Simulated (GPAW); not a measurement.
**S K ELNES/XANES of Tl2S (Carlinite, P-3m1) from DFT**

What does one-electron theory with a core hole give for the S K edge of Tl2S (Carlinite, P-3m1)?

Main program and level: GPAW 26.7.0; X-ray absorption from dipole matrix elements to empty bands, plane-wave PAW revPBE, without spin-orbit coupling.

## Step 1: The structure

The structure is trigonal, space group P-3m1 (No. 164). Conventional cell: a = 4.050 Å, b = 4.050 Å, c = 6.063 Å, α = 90.00°, β = 90.00°, γ = 120.00°. Tl has 3 S at 2.87 Å nearest. Nearest to S lie 6 Tl at 2.87 Å. Farther neighbours and most contacts between anions are not listed.

As a file:

```
Tl S
1.0
     4.05000    0.00000    0.00000
    -2.02500    3.50740    0.00000
     0.00000    0.00000    6.06333
Tl S
2 1
Direct
  0.66667 0.33333 0.27420
  0.33333 0.66667 0.72580
  0.00000 0.00000 0.00000
```

## Step 2: Ground state of the crystal

The ground state comes first: it tells whether the system has a gap, which decides how the excited electron is treated.

Input file scf.py:

```python
import numpy as np
from ase import Atoms
from ase.parallel import parprint, paropen
from gpaw import GPAW, PW, FermiDirac, Mixer, MixerDif, setup_paths
from gpaw.test import gen
setup_paths.insert(0, '.')
gen('S', name='nch1s', xcname='revPBE', corehole=(1, 0, 0), write_xml=True)
from gpaw.mpi import world
world.barrier()

atoms = Atoms('Tl2S',
    cell=[[4.05, 0, 0],
     [-2.025, 3.50740289, 0],
     [0, 0, 6.06333333]],
    scaled_positions=[[0.66666667, 0.33333333, 0.2742],
     [0.33333333, 0.66666667, 0.7258],
     [0, 0, 0]],
    pbc=True)
atoms.calc = calc = GPAW(legacy_gpaw=True, mode=PW(430), xc='revPBE', setups={2: 'nch1s'},
    kpts={'size': (7, 7, 4), 'gamma': True}, occupations=FermiDirac(0.05),
    charge=0, mixer=Mixer(0.1, 5, 50), maxiter=150,
    convergence={'density': 0.0001}, txt='scf.txt')
energy = atoms.get_potential_energy() + calc.get_reference_energy()
ef = calc.get_fermi_level()
out = dict(energy=energy, fermi=ef, forces=atoms.get_forces().tolist())
parprint(f'all-electron energy {energy:.4f} eV, Fermi level {ef:.4f} eV')
ev = np.array([[calc.get_eigenvalues(k, s) for k in range(len(calc.get_ibz_k_points()))] for s in range(calc.get_number_of_spins())])
out['homo'], out['lumo'], out['counts'] = ev[ev < ef].max(), ev[ev > ef].min(), sorted(set((ev < ef).sum((0, 2)).tolist()))
out['filled'] = (ev[:, 0] < ef).sum(1).tolist()
import json
with paropen('out.json', 'w') as f:
    json.dump(out, f)
```

On the command line:

```console
$ OMP_NUM_THREADS=1 mpirun -n 4 gpaw python scf.py
```

Numbers of over 12 decimals in the logs are rounded to 6 here.

The log of the run:

```text
Input parameters:
  convergence: {density: 0.0001}
  kpts: {gamma: True,
         size: (7, 7, 4)}
  maxiter: 150
  mixer: {backend: pulay,
          beta: 0.1,
          method: separate,
          nmaxold: 5,
          weight: 50}
  mode: {ecut: 430.0,
         name: pw}
  occupations: {fixmagmom: False,
                name: fermi-dirac,
                width: 0.05}
  setups: {2: nch1s}
  xc: revPBE

Initialize ...

[... PAW data sets ...]

Reference energy: -1110972.195000  # eV

Spin-paired calculation

[... convergence settings ...]
Symmetries present (total): 4
  [... symmetry matrices ...]

196 k-points: 7 x 7 x 4 Monkhorst-Pack grid + [0.000000,0.000000,1/8]
60 k-points in the irreducible part of the Brillouin zone
       k-points in crystal coordinates                weights
   0:     0.00000000    0.00000000    0.00000000          1/196
   1:     0.00000000    0.00000000    0.25000000          2/196
   2:     0.00000000    0.00000000    0.50000000          1/196
   3:     0.00000000    0.14285714   -0.25000000          2/196
   4:     0.00000000    0.14285714    0.00000000          2/196
   5:     0.00000000    0.14285714    0.25000000          2/196
   6:     0.00000000    0.14285714    0.50000000          2/196
   7:     0.00000000    0.28571429   -0.25000000          2/196
   8:     0.00000000    0.28571429    0.00000000          2/196
   9:     0.00000000    0.28571429    0.25000000          2/196
          ...
  59:     0.42857143    0.42857143    0.50000000          4/196

Wave functions: Plane wave expansion
  Cutoff energy: 430.000 eV
  Number of coefficients (min, max): 1725, 1772
  Pulay-stress correction: 0.000000 eV/Ang^3 (de/decut=0.000000)
  Using FFTW library
  Wavefunction extrapolation:
    Improved wavefunction reuse through dual PAW basis

Occupation numbers: Fermi-Dirac:
  width: 0.0500  # eV

Eigensolver
   Davidson(niter=2)

Densities:
  Coarse grid: 20*20*30 grid
  Fine grid: 40*40*60 grid
  Total Charge: 0.000000

Density mixing:
  Method: separate
  Backend: pulay
  Linear mixing parameter: 0.1
  old densities: 5
  Width of damping distribution: 1.1
  Damping of long wavelength oscillations: 50

[... Hamiltonian set-up ...]
Number of atoms: 3
Number of atomic orbitals: 22
Number of bands in calculation: 22
Number of valence electrons: 32
Bands to converge: occupied

... initialized

Initializing position-dependent things.

Density initialized from atomic densities
Creating initial wave functions:
  22 bands from LCAO basis set

         Tl

             Tl

       S

Atomic positions and initial magnetic moments

Positions:
   0 Tl     2.025000    1.169134    1.662566    ( 0.0000,  0.0000,  0.0000)
   1 Tl    -0.000000    2.338269    4.400767    ( 0.0000,  0.0000,  0.0000)
   2 S      0.000000    0.000000    0.000000    ( 0.0000,  0.0000,  0.0000)

Unit cell:
           periodic     x           y           z      points  spacing
  1. axis:    yes    4.050000    0.000000    0.000000    20     0.1754
  2. axis:    yes   -2.025000    3.507403    0.000000    20     0.1754
  3. axis:    yes    0.000000    0.000000    6.063333    30     0.2021

  Lengths:   4.050000   4.050000   6.063333
  Angles:   90.000000  90.000000 120.000000

Effective grid spacing dv^(1/3) = 0.1929

iter:   1    -9.511726
iter:   2    -9.238058   -1.85  -1.30
iter:   3    -8.981634   -2.00  -1.39
iter:   4    -8.985976   -2.67  -1.64
iter:   5    -8.975066c  -2.62  -1.82
iter:   6    -8.974370c  -3.61  -2.16
iter:   7    -8.975476c  -4.25  -2.50
iter:   8    -8.975438c  -4.77  -3.03
iter:   9    -8.975572c  -5.22  -3.08
iter:  10    -8.975568c  -6.39  -3.85
iter:  11    -8.975568c  -7.10  -3.98
iter:  12    -8.975566c  -7.55c -4.00
iter:  13    -8.975572c  -6.66  -3.89
iter:  14    -8.975572c  -7.52c -4.29c

Converged after 14 iterations.

Dipole moment: (-0.000000, -0.000000, -0.000000) |e|*Ang

Energy contributions relative to reference atoms: (reference = -1110972.195000)

Kinetic:        +27.089162
Potential:      -25.886240
External:        +0.000000
XC:             -10.467572
Entropy (-ST):   -0.004652
Local:           +0.291403
SIC:             +0.000000
--------------------------
Free energy:     -8.977898
Extrapolated:    -8.975572

Showing only first 2 kpts
 Kpt  Band  Eigenvalues  Occupancy
  0    14      4.10162    2.00000
  0    15      6.52541    0.00001
  0    16      6.73950    0.00000
  0    17      9.79224    0.00000

  1    14      4.08472    2.00000
  1    15      5.16365    2.00000
  1    16      8.09836    0.00000
  1    17     10.06023    0.00000

Fermi level: 5.91147

No gap
No difference between direct/indirect transitions

Forces in eV/Ang:
  0 Tl    0.00000   -0.00002    0.20479
  1 Tl    0.00000    0.00002   -0.20479
  2 S     0.00000    0.00000    0.00000
Scalar-relativistic atomic revPBE calculation for S (Sulfur, Z=16)
Core hole in 1s state (1s occupation: 2.0)
450 radial gridpoints.
|------------------------------------------------|
|------------------------------------------------|
[... the atom generator's iteration count ...]

Energy contributions:
-------------------------
Kinetic:     +400.578265
XC:           -25.571595
Potential:   -774.118709
-------------------------
Total:       -399.112040

state      eigenvalue         ekin         rmax
-----------------------------------------------
1s^2.0 :   -88.415500   122.283824        0.063
2s^2.0 :    -7.782830    18.584064        0.388
2p^6.0 :    -5.749548    17.635538        0.326
3s^2.0 :    -0.633197     2.706352        1.415
3p^4.0 :    -0.256421     1.904139        1.608
-----------------------------------------------
(units: Bohr and Hartree)

Generating PAW setup
Kinetic energy of the core from tauc = 388.644428
Cutoffs:
rc(s)=1.840
rc(p)=1.850
rc(d)=1.700
rc(vbar)=1.720
rc(comp)=1.430
rc(nct)=1.850

Kinetic energy of the core states: 387.549007
Charge: 0.0
Core electrons: 10.0
Valence electrons: 6.0
Pseudo-core charge: 0.058443
Shape function alpha=4.890
Pseudo-electron charge 6.445940
state    eigenvalue         norm
--------------------------------
3s(2) :    -0.633197     1.192271
*s    :     0.366803
3p(4) :    -0.256421     1.000739
*p    :     0.743579
*d    :     0.000000
--------------------------------

Diagonalizing with gridspacing h=0.050

state   all-electron     PAW
-------------------------------
3s:      -0.633197    -0.633811
3p:      -0.256421    -0.256832
*d:                    0.039933
*f:                    0.072656
-------------------------------
all-electron energy -1110981.1706 eV, Fermi level 5.9115 eV
```

The job ended after 25 s (4 MPI ranks of Intel Xeon Platinum 8259CL at 2.50GHz (Skylake/Cascade Lake), shared host; peak memory 0.19 GiB).

The mesh shows no gap, so the system is treated as a metal and the core electron is put at the Fermi level (neutral cell).

## Step 3: Spectrum without a core hole, S atom 3

This cheap baseline ignores the attraction of the hole: it shows the absorber's empty states as they are in the ground state. The data set with a hole of occupation 0 only carries the core orbital.

The absorber has 6 Tl at 2.87 Å (octahedral, site symmetry -3m).

Input file xas.py:

```python
import numpy as np
from ase import Atoms
from ase.parallel import parprint, paropen
from gpaw import GPAW, PW, FermiDirac, Mixer, MixerDif, setup_paths
from gpaw.test import gen
setup_paths.insert(0, '.')
gen('S', name='nch1s', xcname='revPBE', corehole=(1, 0, 0), write_xml=True)
from gpaw.mpi import world
world.barrier()

atoms = Atoms('Tl2S',
    cell=[[4.05, 0, 0],
     [-2.025, 3.50740289, 0],
     [0, 0, 6.06333333]],
    scaled_positions=[[0.66666667, 0.33333333, 0.2742],
     [0.33333333, 0.66666667, 0.7258],
     [0, 0, 0]],
    pbc=True)
atoms.calc = calc = GPAW(legacy_gpaw=True, mode=PW(430), xc='revPBE', setups={2: 'nch1s'},
    kpts={'size': (10, 10, 6), 'gamma': True}, occupations=FermiDirac(0.1),
    charge=0, mixer=Mixer(0.1, 5, 50), maxiter=150,
    convergence={'density': 0.0001}, txt='scf.txt')
energy = atoms.get_potential_energy() + calc.get_reference_energy()
ef = calc.get_fermi_level()
out = dict(energy=energy, fermi=ef, forces=atoms.get_forces().tolist())
parprint(f'all-electron energy {energy:.4f} eV, Fermi level {ef:.4f} eV')
ev = np.array([[calc.get_eigenvalues(k, s) for k in range(len(calc.get_ibz_k_points()))] for s in range(calc.get_number_of_spins())])
out['homo'], out['lumo'], out['counts'] = ev[ev < ef].max(), ev[ev > ef].min(), sorted(set((ev < ef).sum((0, 2)).tolist()))
out['filled'] = (ev[:, 0] < ef).sum(1).tolist()

from ase.units import Ha
from gpaw.xas import dipole_matrix_elements
nb = int(calc.get_number_of_electrons() / 2) + 54
top, nb = nb, nb + 8 + nb // 12
nscf = calc.fixed_density(kpts={'size': (6, 6, 4), 'gamma': True}, nbands=nb,
    convergence={'bands': top, 'eigenstates': 1e-5}, maxiter=60, txt='nscf.txt')
cell = atoms.cell.array
ops = [cell.T @ U.T @ np.linalg.inv(cell.T) for U in nscf.wfs.kd.symmetry.op_scc]
E = np.arange(-25, 34, 0.1)
fwhm = np.interp(E, [4, 25], [0.9, 3.5])
Y, X, zero, highest = 0, 0, 1e9, 1e9
for spin in range(nscf.get_number_of_spins()):
    wfs = nscf.wfs
    A = dipole_matrix_elements(wfs.setups[2])
    eps = np.zeros((wfs.kd.nibzkpts, nb))
    d = np.zeros((3, A.shape[1], wfs.kd.nibzkpts, nb), complex)
    for kpt in wfs.kpt_u:
        if kpt.s == spin and 2 in kpt.P_ani:
            eps[kpt.k] = kpt.eps_n * Ha
            d[:, :, kpt.k] = (kpt.weight * wfs.nspins / 2) ** 0.5 * np.inner(A, kpt.P_ani[2])
    world.sum(eps)
    world.sum(d)
    T = np.einsum('amkn,bmkn->abkn', d, d.conj()).real
    T = sum(np.einsum('ai,ijkn,bj->abkn', R, T, R) for R in ops) / len(ops)
    empty = eps > ef
    zero, highest = min(zero, eps[empty].min()), min(highest, eps[:, top - 1].min())
    lines = [(eps, T, empty)] if spin == 0 else lines + [(eps, T, empty)]
for eps, T, empty in lines:
    f = np.einsum('aakn->akn', T).reshape(3, -1)
    x = eps.ravel() - zero
    w = np.interp(x, E, fwhm) / 2.35482
    g = np.exp(-0.5 * ((E[:, None] - x) / w) ** 2) / (w * (2 * np.pi) ** 0.5)
    Y = Y + (f * empty.ravel()) @ g.T
    X = X + (f * ~empty.ravel()) @ g.T
out.update(E=E.round(2).tolist(), xas=Y.tolist(), xes=X.tolist(), zero=zero, valid=highest - zero, nk=len(eps), nb=nb)
for i in range(0, len(E), 10):
    parprint(f'{E[i]:7.2f}', *(f'{v:10.3e}' for v in Y[:, i]))
import json
with paropen('out.json', 'w') as f:
    json.dump(out, f)
```

On the command line:

```console
$ OMP_NUM_THREADS=1 mpirun -n 4 gpaw python xas.py
```

The log of the run:

```text
Input parameters:
  convergence: {density: 0.0001}
  kpts: {gamma: True,
         size: (10, 10, 6)}
  maxiter: 150
  mixer: {backend: pulay,
          beta: 0.1,
          method: separate,
          nmaxold: 5,
          weight: 50}
  mode: {ecut: 430.0,
         name: pw}
  occupations: {fixmagmom: False,
                name: fermi-dirac,
                width: 0.1}
  setups: {2: nch1s}
  xc: revPBE

Initialize ...
[...]
*p    :     0.743579
*d    :     0.000000
--------------------------------

Diagonalizing with gridspacing h=0.050

state   all-electron     PAW
-------------------------------
3s:      -0.633197    -0.633811
3p:      -0.256421    -0.256832
*d:                    0.039933
*f:                    0.072656
-------------------------------
all-electron energy -1110981.1716 eV, Fermi level 5.9120 eV
[...]
32.00  2.541e-06  2.541e-06  1.927e-06
  33.00  2.497e-06  2.497e-06  2.037e-06
[key lines of the parts left out:]
Converged after 17 iterations.
Dipole moment: (-0.000000, -0.000000, -0.000000) |e|*Ang
Free energy:     -8.982620
Fermi level: 5.91201
```

Run time: 93 s. Hardware: 4 MPI ranks; peak memory 0.3 GiB.

The S K spectrum, S atom 3, no core hole (energy from the lowest empty level; intensity scaled to a mean of 1 over the first 20 eV; polarised curves are means over the symmetry-equivalent atoms):

```csv
E (eV),isotropic,ε ⊥ c,ε ∥ c
-2.0,0.00,0.00,0.00
-1.4,0.00,0.00,0.00
-0.8,0.01,0.01,0.02
-0.2,0.16,0.14,0.19
0.4,0.39,0.40,0.38
1.0,1.01,1.09,0.85
1.6,1.61,1.72,1.37
2.2,1.74,1.76,1.71
2.8,1.69,1.49,2.10
3.4,1.14,1.03,1.36
4.0,1.64,1.83,1.26
4.6,1.90,2.17,1.34
5.2,2.91,3.18,2.38
5.8,2.58,2.37,2.99
6.4,1.16,0.99,1.51
7.0,0.49,0.48,0.53
7.6,0.37,0.44,0.24
8.2,0.28,0.35,0.13
8.8,0.18,0.21,0.12
9.4,0.20,0.20,0.19
10.0,0.30,0.29,0.30
10.6,0.44,0.45,0.42
11.2,0.58,0.60,0.54
11.8,0.71,0.71,0.71
12.4,0.84,0.80,0.92
13.0,0.92,0.85,1.06
13.6,0.96,0.88,1.11
14.2,0.98,0.91,1.11
14.8,1.02,0.97,1.12
15.4,1.06,1.05,1.08
16.0,1.04,1.07,0.99
16.6,0.96,0.98,0.93
17.2,0.87,0.86,0.89
17.8,0.81,0.78,0.86
18.4,0.77,0.76,0.80
19.0,0.76,0.78,0.73
19.6,0.77,0.81,0.69
20.2,0.78,0.83,0.69
20.8,0.82,0.86,0.74
21.4,0.89,0.92,0.83
22.0,1.01,1.03,0.96
22.6,1.18,1.21,1.12
23.2,1.35,1.39,1.26
23.8,1.47,1.52,1.36
24.4,1.50,1.54,1.41
25.0,1.44,1.46,1.42
25.6,1.33,1.30,1.40
26.2,1.19,1.12,1.34
26.8,1.07,0.97,1.27
27.4,0.97,0.88,1.17
28.0,0.91,0.83,1.06
28.6,0.86,0.82,0.96
29.2,0.83,0.82,0.86
29.8,0.82,0.83,0.78
30.4,0.81,0.85,0.72
31.0,0.80,0.87,0.68
31.6,0.81,0.88,0.67
```

Main maxima below 24 eV (height): 2.5 eV (1.80), 5.4 eV (3.07) and 15.5 eV (1.06). A K edge sees empty p states on the absorber.

The same matrix elements for filled bands give the S K emission of S atom 3 (ground-state approximation; energy from the lowest empty level, largest value 1):

```csv
E (eV),emission
-24.00,0.00
-23.25,0.00
-22.50,0.00
-21.75,0.00
-21.00,0.00
-20.25,0.00
-19.50,0.00
-18.75,0.00
-18.00,0.00
-17.25,0.00
-16.50,0.00
-15.75,0.00
-15.00,0.00
-14.25,0.00
-13.50,0.00
-12.75,0.00
-12.00,0.03
-11.25,0.01
-10.50,0.00
-9.75,0.00
-9.00,0.00
-8.25,0.02
-7.50,0.10
-6.75,0.16
-6.00,0.15
-5.25,0.06
-4.50,0.16
-3.75,0.52
-3.00,1.00
-2.25,0.72
-1.50,0.35
-0.75,0.13
0.00,0.01
0.75,0.00
1.50,0.00
2.25,0.00
3.00,0.00
```

Emission maxima: -6.8 eV (0.16) and -3.0 eV (1.00).

## Step 4: Reference energy of the supercell

The photon energy needs a difference of total energies, so the cell and mesh of the coming hole run are first run without a hole.

Edit scf.py of step 2 so:

```diff
@@ -10,12 +10,18 @@
 
-atoms = Atoms('Tl2S',
-    cell=[[4.05, 0, 0],
-     [-2.025, 3.50740289, 0],
-     [0, 0, 6.06333333]],
-    scaled_positions=[[0.66666667, 0.33333333, 0.2742],
-     [0.33333333, 0.66666667, 0.7258],
-     [0, 0, 0]],
+atoms = Atoms('Tl6S3',
+    cell=[[0, -7.01480577, 0],
+     [6.075, -3.50740289, 0],
+     [-2.025, 3.50740289, 6.06333333]],
+    scaled_positions=[[0.75806667, 0.42473333, 0.2742],
+     [0.0914, 0.75806667, 0.2742],
+     [0.42473333, 0.0914, 0.2742],
+     [0.9086, 0.24193333, 0.7258],
+     [0.24193333, 0.57526667, 0.7258],
+     [0.57526667, 0.9086, 0.7258],
+     [0, 0, 0],
+     [0.33333333, 0.33333333, 0],
+     [0.66666667, 0.66666667, 0]],
     pbc=True)
-atoms.calc = calc = GPAW(legacy_gpaw=True, mode=PW(430), xc='revPBE', setups={2: 'nch1s'},
-    kpts={'size': (7, 7, 4), 'gamma': True}, occupations=FermiDirac(0.05),
+atoms.calc = calc = GPAW(legacy_gpaw=True, mode=PW(430), xc='revPBE', setups={6: 'nch1s'},
+    kpts={'size': (3, 3, 3), 'gamma': True}, occupations=FermiDirac(0.1),
     charge=0, mixer=Mixer(0.1, 5, 50), maxiter=150,
```

On the command line:

```console
$ OMP_NUM_THREADS=1 mpirun -n 4 gpaw python scf.py
```

The log of the run:

```text
Input parameters:
  convergence: {density: 0.0001}
  kpts: {gamma: True,
         size: (3, 3, 3)}
  maxiter: 150
  mixer: {backend: pulay,
          beta: 0.1,
          method: separate,
          nmaxold: 5,
          weight: 50}
  mode: {ecut: 430.0,
         name: pw}
  occupations: {fixmagmom: False,
                name: fermi-dirac,
                width: 0.1}
  setups: {6: nch1s}
  xc: revPBE

Initialize ...

[...]
3s(2) :    -0.633197     1.192271
*s    :     0.366803
3p(4) :    -0.256421     1.000739
*p    :     0.743579
*d    :     0.000000
--------------------------------

Diagonalizing with gridspacing h=0.050

state   all-electron     PAW
-------------------------------
3s:      -0.633197    -0.633811
3p:      -0.256421    -0.256832
*d:                    0.039933
*f:                    0.072656
-------------------------------
all-electron energy -3332943.4714 eV, Fermi level 5.9677 eV
[key lines of the parts left out:]
Converged after 12 iterations.
Dipole moment: (-0.000000, -0.000000, -0.000000) |e|*Ang
Free energy:    -26.902116
Fermi level: 5.96772
```

It took 63 s on 4 MPI ranks; peak memory 0.29 GiB.

Reference energy: -3332943.471 eV with the cores included.

(Continued in part 2 of 3.)

[Banner, clock and machine lines of the logs are left out without a mark of their own.]

[Logs are printed without paths, hosts, clocks, repeated set-up lines and the standing remarks that a program may print on its own settings, such as how far it seeks lower states.]

[Hosts, paths, dates, database ids (printed as entryN), source tags and the programs' standing remarks are cut or masked in the printed files.]

[Lists of maxima count a maximum above −3 eV only where it reaches 4 % of the highest in the window and stands out from its surroundings by 2 % of it (1.5 % where it reaches 55 %); shoulders and weaker maxima are passed over, and of the rest the first, up to two pre-edge ones and the few strongest are named.]
